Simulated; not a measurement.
## Where V_Si puts its levels in the gap of ThSiO4 (I4_1/amd)

Wanted: the transition levels of a vacancy in ThSiO4 (I4_1/amd), from a cell of 48 host atoms with 1 Si taken out.

Method: place-levels on PBEsol runs: charge-transition levels and formation energies with image-charge correction and potential alignment at the atomic sites.

## 1. The structure

The cell holds 47 atoms: 8 Th, 7 Si and 32 O. Its edges and angles: a = 9.515 Å, b = 9.515 Å, c = 10.083 Å, α = 58.0°, β = 58.0°, γ = 64.0°. It derives from ThSiO4 (space group I4_1/amd). Nearest the centre at fractional (0.500, 0.500, 0.500): O30 at 1.64 Å, O17 at 1.64 Å, O46 at 1.64 Å, O33 at 1.64 Å, Th4 at 3.15 Å, Th2 at 3.15 Å, O37 at 3.49 Å, O40 at 3.49 Å.

The host's dielectric constants go in as inputs: (3.70, 3.70, 3.93) for the electrons alone, (13.47, 13.47, 11.97) with the ions, from a response run on this crystal (DFPT, PBEsol) at that run's own cell.

The cell's shortest repeat is 9.5 Å.

## 2. What was run first

A transition level is the Fermi level at which two charge states cost the same, so each charge needs its own total energy, at its own relaxed structure.

Random displacements of about 0.05 Å break the site symmetry at the start, so that the relaxation can reach a distorted minimum if there is one. Forces are taken at the zone centre alone. The cell holds 4 electrons more than the neutral one, with a uniform background that keeps it neutral on the whole.

The sampling was tested on the host first: at the k-points planned (1x1x1 Gamma-centred) its energy lies 0.000 eV an atom from the dense-mesh value, under the bound of 0.02 eV set for this test; that bounds the host's error, not the defect's.

One of the inputs; charge, spin and start change from state to state.

qm4.relax/input.yaml reads:

```yaml
crystal:
  lattice:
    - [0.0, 7.12975487, 6.30160584]
    - [7.12975487, 0.0, 6.30160584]
    - [7.12975487, 7.12975487, 0.0]
  atoms:
    - { symbol: Th, position: [0.0, 0.0, 0.5] }
    - { symbol: Th, position: [0.25, 0.25, 0.75] }
[... 1 atom line left out ...]
    - { symbol: Th, position: [0.75, 0.75, 0.25] }
    - { symbol: Th, position: [0.125, 0.625, 0.375] }
[... 2 atom lines left out ...]
    - { symbol: Th, position: [0.875, 0.375, 0.125] }
[... 8 atom lines left out ...]
    - { symbol: O, position: [0.49484005, 0.67207044, 0.50515995] }
[... 2 atom lines left out ...]
    - { symbol: O, position: [0.11984005, 0.79707044, 0.70292956] }
[... 1 atom line left out ...]
    - { symbol: O, position: [0.61984005, 0.29707044, 0.20292956] }
    - { symbol: O, position: [0.86984005, 0.54707044, 0.45292956] }
[... 1 atom line left out ...]
    - { symbol: O, position: [0.29707044, 0.61984005, 0.88015995] }
    - { symbol: O, position: [0.54707044, 0.86984005, 0.13015995] }
    - { symbol: O, position: [0.79707044, 0.11984005, 0.38015995] }
[... 2 atom lines left out ...]
    - { symbol: O, position: [0.67207044, 0.49484005, 0.32792956] }
[... 2 atom lines left out ...]
    - { symbol: O, position: [0.32792956, 0.50515995, 0.49484005] }
[... 2 atom lines left out ...]
    - { symbol: O, position: [0.20292956, 0.88015995, 0.29707044] }
    - { symbol: O, position: [0.45292956, 0.13015995, 0.54707044] }
    - { symbol: O, position: [0.70292956, 0.38015995, 0.79707044] }
[... 1 atom line left out ...]
    - { symbol: O, position: [0.13015995, 0.45292956, 0.86984005] }
    - { symbol: O, position: [0.38015995, 0.70292956, 0.11984005] }
[... 1 atom line left out ...]
    - { symbol: O, position: [0.88015995, 0.20292956, 0.61984005] }
[... 2 atom lines left out ...]
    - { symbol: O, position: [0.50515995, 0.32792956, 0.67207044] }
    - { symbol: O, position: [0.75515995, 0.57792956, 0.92207044] }
  host:
    repeats: [1, 1, 1]
    atoms:
      - { symbol: Th, position: [0.0, 0.0, 0.5] }
      - { symbol: Th, position: [0.25, 0.25, 0.75] }
      # ... 46 more atoms of the perfect host
total_charge: -4
basis:
  ecutwfc: 420
  xc_grid: 2
hamiltonian:
  xc: pbesol
kpoints:
  mp_grid: { grid: [1, 1, 1] }
scf:
  occupations: { method: fixed }
  max_iter: 80
output:
  forces: true
  charged_corrections:
    epsilon: [3.7, 3.7, 3.93]
    static_epsilon: [13.47, 13.47, 11.97]
    defect_position: [0.5, 0.5, 0.5]
relax:
  f_tol: 0.02
  max_steps: 80
  random_displacement: { amplitude: 0.05, seed: 452 }
checkpoint:
  write: "../qm4.relax.run"
  compress: false
  write_wavefunctions: true
  write_every: 100000
```

Command:

```sh
$ dft run input.yaml --threads 4 --pin off --max-ram 7536MiB --backend cpu --events-out ev --progress --plain --runs-dir out
```

The run of this state that the levels use, under PBEsol:

qm4.point/input.yaml reads:

```yaml
crystal:
  checkpoint: "../qm4.relax.run"
  host: checkpoint
total_charge: -4
basis:
  ecutwfc: 420
  xc_grid: 2
hamiltonian:
  xc: pbesol
kpoints:
  mp_grid: { grid: [1, 1, 1] }
scf:
  occupations: { method: fermi_dirac, width: 0.01 }
  max_iter: 80
output:
  forces: true
  eigenvalues: true
  charged_corrections:
    epsilon: [3.7, 3.7, 3.93]
    static_epsilon: [13.47, 13.47, 11.97]
    defect_position: [0.5, 0.5, 0.5]
  eigenstates: { localisation: true }
  populations: true
  band_densities: [{ bands: [v1, v1] }, { bands: [c1, c1] }]
  write_density: true
  write_potential: true
  volumetric_format: npy
  elf: true
checkpoint:
  read: "../qm4.relax.run"
  write: "../qm4.point.run"
  compress: false
  write_wavefunctions: false
  write_every: 100000
```

Relaxations under PBEsol at the zone centre alone; times on 4 threads of Arm Neoverse V2, shared host:

```csv
charge,moment (μB),occupations,outcome,steps,largest displacement against the far atoms (Å),time
−4,0,fixed,converged,6,0.35,16 s
−3,1,fixed,converged,9,0.31,76 s
−2,0,fixed,not converged,-,-,12 s
−2,0,fermi-dirac,converged,5,0.26,29 s
−2,2,fixed,converged,6,0.25,38 s
−1,1,fixed,converged,9,0.22,90 s
−1,3,fixed,converged,6,0.19,43 s
0,0,fixed,not converged,-,-,12 s
0,0,fermi-dirac,converged,7,0.20,28 s
0,2,fixed,converged,13,0.21,2.7 min
```

Single points under PBEsol at the zone centre alone; times on 4 threads of Arm Neoverse V2, shared host:

```csv
charge,moment (μB),occupations,outcome,time
−4,0,fermi-dirac,converged,3.1 s
−3,1,fermi-dirac,converged,18 s
−2,0,fermi-dirac,converged,2.9 s
−2,2,fermi-dirac,converged,12 s
−1,1,fermi-dirac,converged,18 s
−1,3,fermi-dirac,converged,13 s
0,0,fermi-dirac,converged,3.6 s
0,2,fermi-dirac,converged,12 s
```

Distances (Å) from the ideal centre to the nearest atoms after relaxation with PBEsol:

```csv
charge,moment (μB),1.,2.,3.,4.,5.,6.
−4,0,O 1.99,O 1.99,O 1.99,O 1.99,Th 2.94,Th 2.94
−3,1,O 1.93,O 1.94,O 1.94,O 1.95,Th 2.99,Th 3.00
−2,0,O 1.90,O 1.90,O 1.90,O 1.91,Th 3.03,Th 3.03
−2,2,O 1.87,O 1.88,O 1.88,O 1.89,Th 3.05,Th 3.06
−1,1,O 1.83,O 1.83,O 1.83,O 1.85,Th 3.07,Th 3.10
−1,3,O 1.81,O 1.81,O 1.81,O 1.81,Th 3.09,Th 3.09
0,0,O 1.83,O 1.83,O 1.83,O 1.83,Th 3.09,Th 3.09
0,2,O 1.80,O 1.81,O 1.82,O 1.84,Th 3.08,Th 3.12
```

## 3. Levels against the band edges, PBEsol

A charged cell interacts with its images and the background, and its potential has another zero than the host's. place-levels removes the first by a point-charge model, screened by the static dielectric constant since the ions have relaxed around the charge, and the second by comparing potentials at atoms far from the defect.

The host is a run of the defect-free crystal in the same cutoffs, grids and k-points, so that basis and sampling errors cancel in part in the differences. Its band edges come from a run of the primitive cell that searches the zone for them. Chemical potentials are energies per atom of Si (diamond), run with the same functional and cutoff.

levels.point.yaml reads:

```yaml
host:
  run: host.point.run
  levels_from: { run: edges.point.run }
states: [qm4.point.run, qm3_M1.point.run, qm2.point.run, qm2_M2.point.run, qm1_M1.point.run, qm1_M3.point.run, q0.point.run, q0_M2.point.run]
geometry_from:
  qm4.point.run: qm4.relax.run
  qm3_M1.point.run: qm3_M1.relax.run
  qm2.point.run: qm2.relax_smeared.run
  qm2_M2.point.run: qm2_M2.relax.run
  qm1_M1.point.run: qm1_M1.relax.run
  qm1_M3.point.run: qm1_M3.relax.run
  q0.point.run: q0.relax_smeared.run
  q0_M2.point.run: q0_M2.relax.run
  host.point.run: host.relax.run
chemical_potentials:
  Si:
    energy: -621.491642
    dataset: "<sha256 of the dataset>"
epsilon: [3.7, 3.7, 3.93]
static_epsilon: [13.47, 13.47, 11.97]
vertical:
  - { from: qm4.point.run, to: qm4.point_neutral.run }
  - { from: qm3_M1.point.run, to: qm3_M1.point_neutral.run }
  - { from: qm2.point.run, to: qm2.point_neutral.run }
  - { from: qm2_M2.point.run, to: qm2_M2.point_neutral.run }
  - { from: qm1_M1.point.run, to: qm1_M1.point_neutral.run }
  - { from: qm1_M3.point.run, to: qm1_M3.point_neutral.run }
```

Command:

```sh
$ dft place-levels levels.point.yaml -- --threads 4 --pin off --max-ram 7536MiB
```

Numbers of over 12 decimals in the logs are rounded to 6 here.

What it wrote:

```text
[... repeated set-up lines and file paths are left out, and long positions are rounded to six places ...]
(0/-1) 0.155 eV above the valence edge, 4.825 eV under the conduction edge
(-1/-2) 0.602 eV above the valence edge, 4.378 eV under the conduction edge
(-2/-3) 1.050 eV above the valence edge, 3.930 eV under the conduction edge
(-3/-4) 1.140 eV above the valence edge, 3.840 eV under the conduction edge
formation energy of charge 0: +15.536 eV with the Fermi level at the valence edge
formation energy of charge -1: +15.691 eV with the Fermi level at the valence edge
formation energy of charge -2: +16.293 eV with the Fermi level at the valence edge
formation energy of charge -3: +17.343 eV with the Fermi level at the valence edge
formation energy of charge -4: +18.483 eV with the Fermi level at the valence edge
vertical -4 to 0: no energy, since no alignment is typed
  the change from vertical[0].from (qm4.point.run) to vertical[0].to (qm4.point_neutral.run): by its potential at epsilon [3.7, 3.7, 3.93] it stands at 0.500 0.500 0.500, with an rms radius of about 5.4 Å (3.1 3.1 3.1 Å across the planes of the cell's [...]
vertical -3 to 0: no energy, since no alignment is typed
  the change from vertical[1].from (qm3_M1.point.run) to vertical[1].to (qm3_M1.point_neutral.run): by its potential at epsilon [3.7, 3.7, 3.93] it stands at 0.500 0.499 0.500, with an rms radius of about 5.4 Å (3.2 3.2 3.0 Å across the planes of the cell's [...]
vertical -2 to 0: no energy, since no alignment is typed
  the change from vertical[2].from (qm2.point.run) to vertical[2].to (qm2.point_neutral.run): by its potential at epsilon [3.7, 3.7, 3.93] it stands at 0.499 0.500 0.501, with an rms radius of about 5.2 Å (3.0 3.0 3.0 Å across the planes of the cell's [...]
vertical -2 to 0: no energy, since no alignment is typed
  the change from vertical[3].from (qm2_M2.point.run) to vertical[3].to (qm2_M2.point_neutral.run): by its potential at epsilon [3.7, 3.7, 3.93] it stands at 0.502 0.500 0.499, with an rms radius of about 5.9 Å (3.4 3.4 3.4 Å across the planes of the cell's [...]
vertical -1 to 0: no energy, since no alignment is typed
  the change from vertical[4].from (qm1_M1.point.run) to vertical[4].to (qm1_M1.point_neutral.run): by its potential at epsilon [3.7, 3.7, 3.93] it stands at 0.816 0.845 0.180, with an rms radius of about 4.6 Å (2.7 2.7 2.7 Å across the planes of the cell's [...]
vertical -1 to 0: no energy, since no alignment is typed
  the change from vertical[5].from (qm1_M3.point.run) to vertical[5].to (qm1_M3.point_neutral.run): by its potential at epsilon [3.7, 3.7, 3.93] it stands at 0.997 0.998 0.003, with an rms radius of about 4.6 Å (2.7 2.7 2.7 Å across the planes of the cell's [...]
  edges by pbesol of host.levels_from (edges.point.run), its mesh sampled to repeats of 35.67 Å (the valence edge +0.096 eV and the conduction edge +0.001 eV from those of the host's own run), gap 4.980 eV; the host is sampled to repeats of 9.52 Å
  the defect's cells are sampled to repeats of 9.52 Å, like sampling
  charge 0: +0.000 eV for its dipole among its images, +0.000 omitted
  charge -1: -126805.2284 eV with its correction of +0.559 eV, at epsilon [13.47, 13.47, 11.97], aligned at sites: -0.3723 eV, mean over 9 atomic sites at or beyond 4.76 Å from the defect at [0.5000, 0.5000, 0.5000], with +0.000000 for the charge's moments [...]
  charge -2: -126796.9911 eV with its correction of +1.289 eV, at epsilon [13.47, 13.47, 11.97], aligned at sites: -0.2720 eV, mean over 9 atomic sites at or beyond 4.76 Å from the defect at [0.5000, 0.5000, 0.5000], with +0.000000 for the charge's moments [...]
  charge -3: -126788.3063 eV with its correction of +2.076 eV, at epsilon [13.47, 13.47, 11.97], aligned at sites: -0.1334 eV, mean over 9 atomic sites at or beyond 4.76 Å from the defect at [0.5000, 0.5000, 0.5000], with +0.000000 for the charge's moments [...]
  states[1] (qm3_M1.point.run): levels filled in part (TS 0.005 eV): its energy is of no whole electron's
  charge -4: -126779.5309 eV with its correction of +2.895 eV, at epsilon [13.47, 13.47, 11.97], aligned at sites: +0.0212 eV, mean over 9 atomic sites at or beyond 4.76 Å from the defect at [0.5000, 0.5000, 0.5000], with +0.000000 for the charge's moments [...]
  charge 0: states[6] (q0.point.run) stands 0.162 eV higher, with a moment of 0.00 μB against 2.00
  charge -1: states[4] (qm1_M1.point.run) stands 0.139 eV higher, with a moment of 1.00 μB against 3.00
  states[4] (qm1_M1.point.run): levels filled in part (TS 0.001 eV): its energy is of no whole electron's
  charge -2: states[2] (qm2.point.run) stands 0.312 eV higher, with a moment of 0.00 μB against 2.00
  states[2] (qm2.point.run): levels filled in part (TS 0.028 eV): its energy is of no whole electron's
  of states[7] (q0_M2.point.run): its only k-point is the zone centre, where a defect's energies can be off by tenths of an eV or more: see "From the zone centre to a mesh" in the quickstart; [...]
  of states[5] (qm1_M3.point.run): it parts from the run at its places by a charge that spreads by about 2.7 Å along one vector (1.4 Å or more is wide), by its potential at epsilon [3.7, 3.7, 3.93], taken for that of held ions (one typed too small widens it), [...]
  of states[3] (qm2_M2.point.run): it parts from the run at its places by a charge that spreads by about 3.4 Å along one vector (1.4 Å or more is wide), by its potential at epsilon [3.7, 3.7, 3.93], taken for that of held ions (one typed too small widens it), [...]
  of states[1] (qm3_M1.point.run): it parts from the run at its places by a charge that spreads by about 3.2 Å along one vector (1.4 Å or more is wide), by its potential at epsilon [3.7, 3.7, 3.93], taken for that of held ions (one typed too small widens it), [...]
  of states[0] (qm4.point.run): it parts from the run at its places by a charge that spreads by about 3.1 Å along one vector (1.4 Å or more is wide), by its potential at epsilon [3.7, 3.7, 3.93], taken for that of held ions (one typed too small widens it), [...]
  of states[6] (q0.point.run): its only k-point is the zone centre, where a defect's energies can be off by tenths of an eV or more: see "From the zone centre to a mesh" in the quickstart; [...]
  of states[4] (qm1_M1.point.run): it parts from the run at its places by a charge that spreads by about 2.7 Å along one vector (1.4 Å or more is wide), by its potential at epsilon [3.7, 3.7, 3.93], taken for that of held ions (one typed too small widens it), [...]
  of states[2] (qm2.point.run): it parts from the run at its places by a charge that spreads by about 3 Å along one vector (1.4 Å or more is wide), by its potential at epsilon [3.7, 3.7, 3.93], taken for that of held ions (one typed too small widens it), [...]
  of vertical[0].from (qm4.point.run): its only k-point is the zone centre, where a defect's energies can be off by tenths of an eV or more: see "From the zone centre to a mesh" in the quickstart; [...]
  vertical[0].to (qm4.point_neutral.run): levels filled in part (TS 0.048 eV): its energy is of no whole electron's
  of vertical[0].to (qm4.point_neutral.run): its only k-point is the zone centre, where a defect's energies can be off by tenths of an eV or more: see "From the zone centre to a mesh" in the quickstart
  vertical[1].from (qm3_M1.point.run): levels filled in part (TS 0.005 eV): its energy is of no whole electron's
  of vertical[1].from (qm3_M1.point.run): its only k-point is the zone centre, where a defect's energies can be off by tenths of an eV or more: see "From the zone centre to a mesh" in the quickstart; stability_check_not_made; [...]
  vertical[1].to (qm3_M1.point_neutral.run): levels filled in part (TS 0.032 eV): its energy is of no whole electron's
  of vertical[1].to (qm3_M1.point_neutral.run): its only k-point is the zone centre, where a defect's energies can be off by tenths of an eV or more: see "From the zone centre to a mesh" in the quickstart
  vertical[2].from (qm2.point.run): levels filled in part (TS 0.028 eV): its energy is of no whole electron's
  of vertical[2].from (qm2.point.run): its only k-point is the zone centre, where a defect's energies can be off by tenths of an eV or more: see "From the zone centre to a mesh" in the quickstart; [...]
  vertical[2].to (qm2.point_neutral.run): levels filled in part (TS 0.015 eV): its energy is of no whole electron's
  of vertical[2].to (qm2.point_neutral.run): its only k-point is the zone centre, where a defect's energies can be off by tenths of an eV or more: see "From the zone centre to a mesh" in the quickstart
  of vertical[3].from (qm2_M2.point.run): its only k-point is the zone centre, where a defect's energies can be off by tenths of an eV or more: see "From the zone centre to a mesh" in the quickstart; stability_check_not_made; [...]
  vertical[3].to (qm2_M2.point_neutral.run): levels filled in part (TS 0.013 eV): its energy is of no whole electron's
  of vertical[3].to (qm2_M2.point_neutral.run): its only k-point is the zone centre, where a defect's energies can be off by tenths of an eV or more: see "From the zone centre to a mesh" in the quickstart
  vertical[4].from (qm1_M1.point.run): levels filled in part (TS 0.001 eV): its energy is of no whole electron's
  of vertical[4].from (qm1_M1.point.run): its only k-point is the zone centre, where a defect's energies can be off by tenths of an eV or more: see "From the zone centre to a mesh" in the quickstart; stability_check_not_made; [...]
  vertical[4].to (qm1_M1.point_neutral.run): levels filled in part (TS 0.022 eV): its energy is of no whole electron's
  of vertical[4].to (qm1_M1.point_neutral.run): its only k-point is the zone centre, where a defect's energies can be off by tenths of an eV or more: see "From the zone centre to a mesh" in the quickstart
  of vertical[5].from (qm1_M3.point.run): its only k-point is the zone centre, where a defect's energies can be off by tenths of an eV or more: see "From the zone centre to a mesh" in the quickstart; stability_check_not_made; [...]
  vertical[5].to (qm1_M3.point_neutral.run): levels filled in part (TS 0.022 eV): its energy is of no whole electron's
  of vertical[5].to (qm1_M3.point_neutral.run): its only k-point is the zone centre, where a defect's energies can be off by tenths of an eV or more: see "From the zone centre to a mesh" in the quickstart
```

Run time: 0.61 s. Hardware: 4 threads of Arm Neoverse V2, shared host.

Under PBEsol the gap is 4.98 eV, (0/−1) 0.16, (−1/−2) 0.60, (−2/−3) 1.05, (−3/−4) 1.14 eV.

Levels between the charges placed, in eV above the valence top:

```csv
,gap (eV),(0/−1),(−1/−2),(−2/−3),(−3/−4)
PBEsol,4.98,0.16,0.60,1.05,1.14
```

Corrections by state:

```csv
charge,moment (μB),image terms and alignment (eV),band filling (eV),ε used,"over the lowest of its charge, as the program ranks them, band filling apart (eV)"
0,2.0,0.000,-,-,0.000
−1,3.0,0.559,-,"principal values (11.97, 13.47, 13.47)",0.000
−2,2.0,1.289,-,"principal values (11.97, 13.47, 13.47)",0.000
−3,1.0,2.076,-,"principal values (11.97, 13.47, 13.47)",0.000
−4,0.0,2.895,-,"principal values (11.97, 13.47, 13.47)",0.000
0,0.0,0.000,-,-,0.162
−1,1.0,0.591,-,"principal values (11.97, 13.47, 13.47)",0.139
−2,0.0,1.343,-,"principal values (11.97, 13.47, 13.47)",0.312
```

The charged structures listed were also run neutral, and place-levels reads from each pair, by the potential or the spins, how wide the charge is by which they differ; that can be the carrier of either run.

```csv
charge,rms radius (Å),spread where it is widest against the cell (Å),wide from (Å),reading
−1,4.6,2.69,1.36,wide
−2,5.9,3.43,1.36,wide
−3,5.4,3.18,1.36,wide
−4,5.4,3.10,1.36,wide
```

The neutral runs of these pairs need not share the spin of the lowest neutral state, and very wide values only mean spread over the cell.

From the program's caveats on the states, each cut to its opening words:

- charge 0 (2 μB), −1 (3 μB), −2 (2 μB), −3 (1 μB), −4, 0, −1 (1 μB), −2: its only k-point is the zone centre, where a defect's energies can be off by tenths of an eV or more
- charge 0 (2 μB), −1 (3 μB), −2 (2 μB), −3 (1 μB), −4, 0, −1 (1 μB), −2: its alignment with the host at atomic sites is doubtful: the cell is too small to show whether the defect's potential has decayed: take a larger one
- charge 0 (2 μB), −1 (3 μB), −2 (2 μB), −3 (1 μB), −1 (1 μB): flagged: stability check not made
- charge −1 (3 μB), −1 (1 μB): it parts from the run at its places by a charge that spreads by about 2.7 Å along one vector (1.4 Å or more is wide), by its potential at epsilon [3.7, 3.7, [...]
- charge −2 (2 μB): it parts from the run at its places by a charge that spreads by about 3.4 Å along one vector (1.4 Å or more is wide), by its potential at epsilon [3.7, 3.7, [...]
- charge −3 (1 μB): it parts from the run at its places by a charge that spreads by about 3.2 Å along one vector (1.4 Å or more is wide), by its potential at epsilon [3.7, 3.7, [...]
- charge −4: it parts from the run at its places by a charge that spreads by about 3.1 Å along one vector (1.4 Å or more is wide), by its potential at epsilon [3.7, 3.7, [...]
- charge −2: it parts from the run at its places by a charge that spreads by about 3 Å along one vector (1.4 Å or more is wide), by its potential at epsilon [3.7, 3.7, [...]

[end of part 1 of 2]

[Logs are printed without paths, hosts, clocks, repeated set-up lines and the standing remarks that a program may print on its own settings, such as how far it seeks lower states.]

[Hosts, paths, dates, database ids (printed as entryN), source tags and the programs' standing remarks are cut or masked in the printed files.]

[Where a table of states has a column of steps, it counts the stored structures, which are thinned; the runs took as many ionic steps or more.]

[A defect's name tells the site on which it was built; relaxed atoms can leave that site.]

[For some hosts the program warned that the k-mesh of the response run may be too coarse for force constants and the static dielectric constant; such warnings are not shown here.]
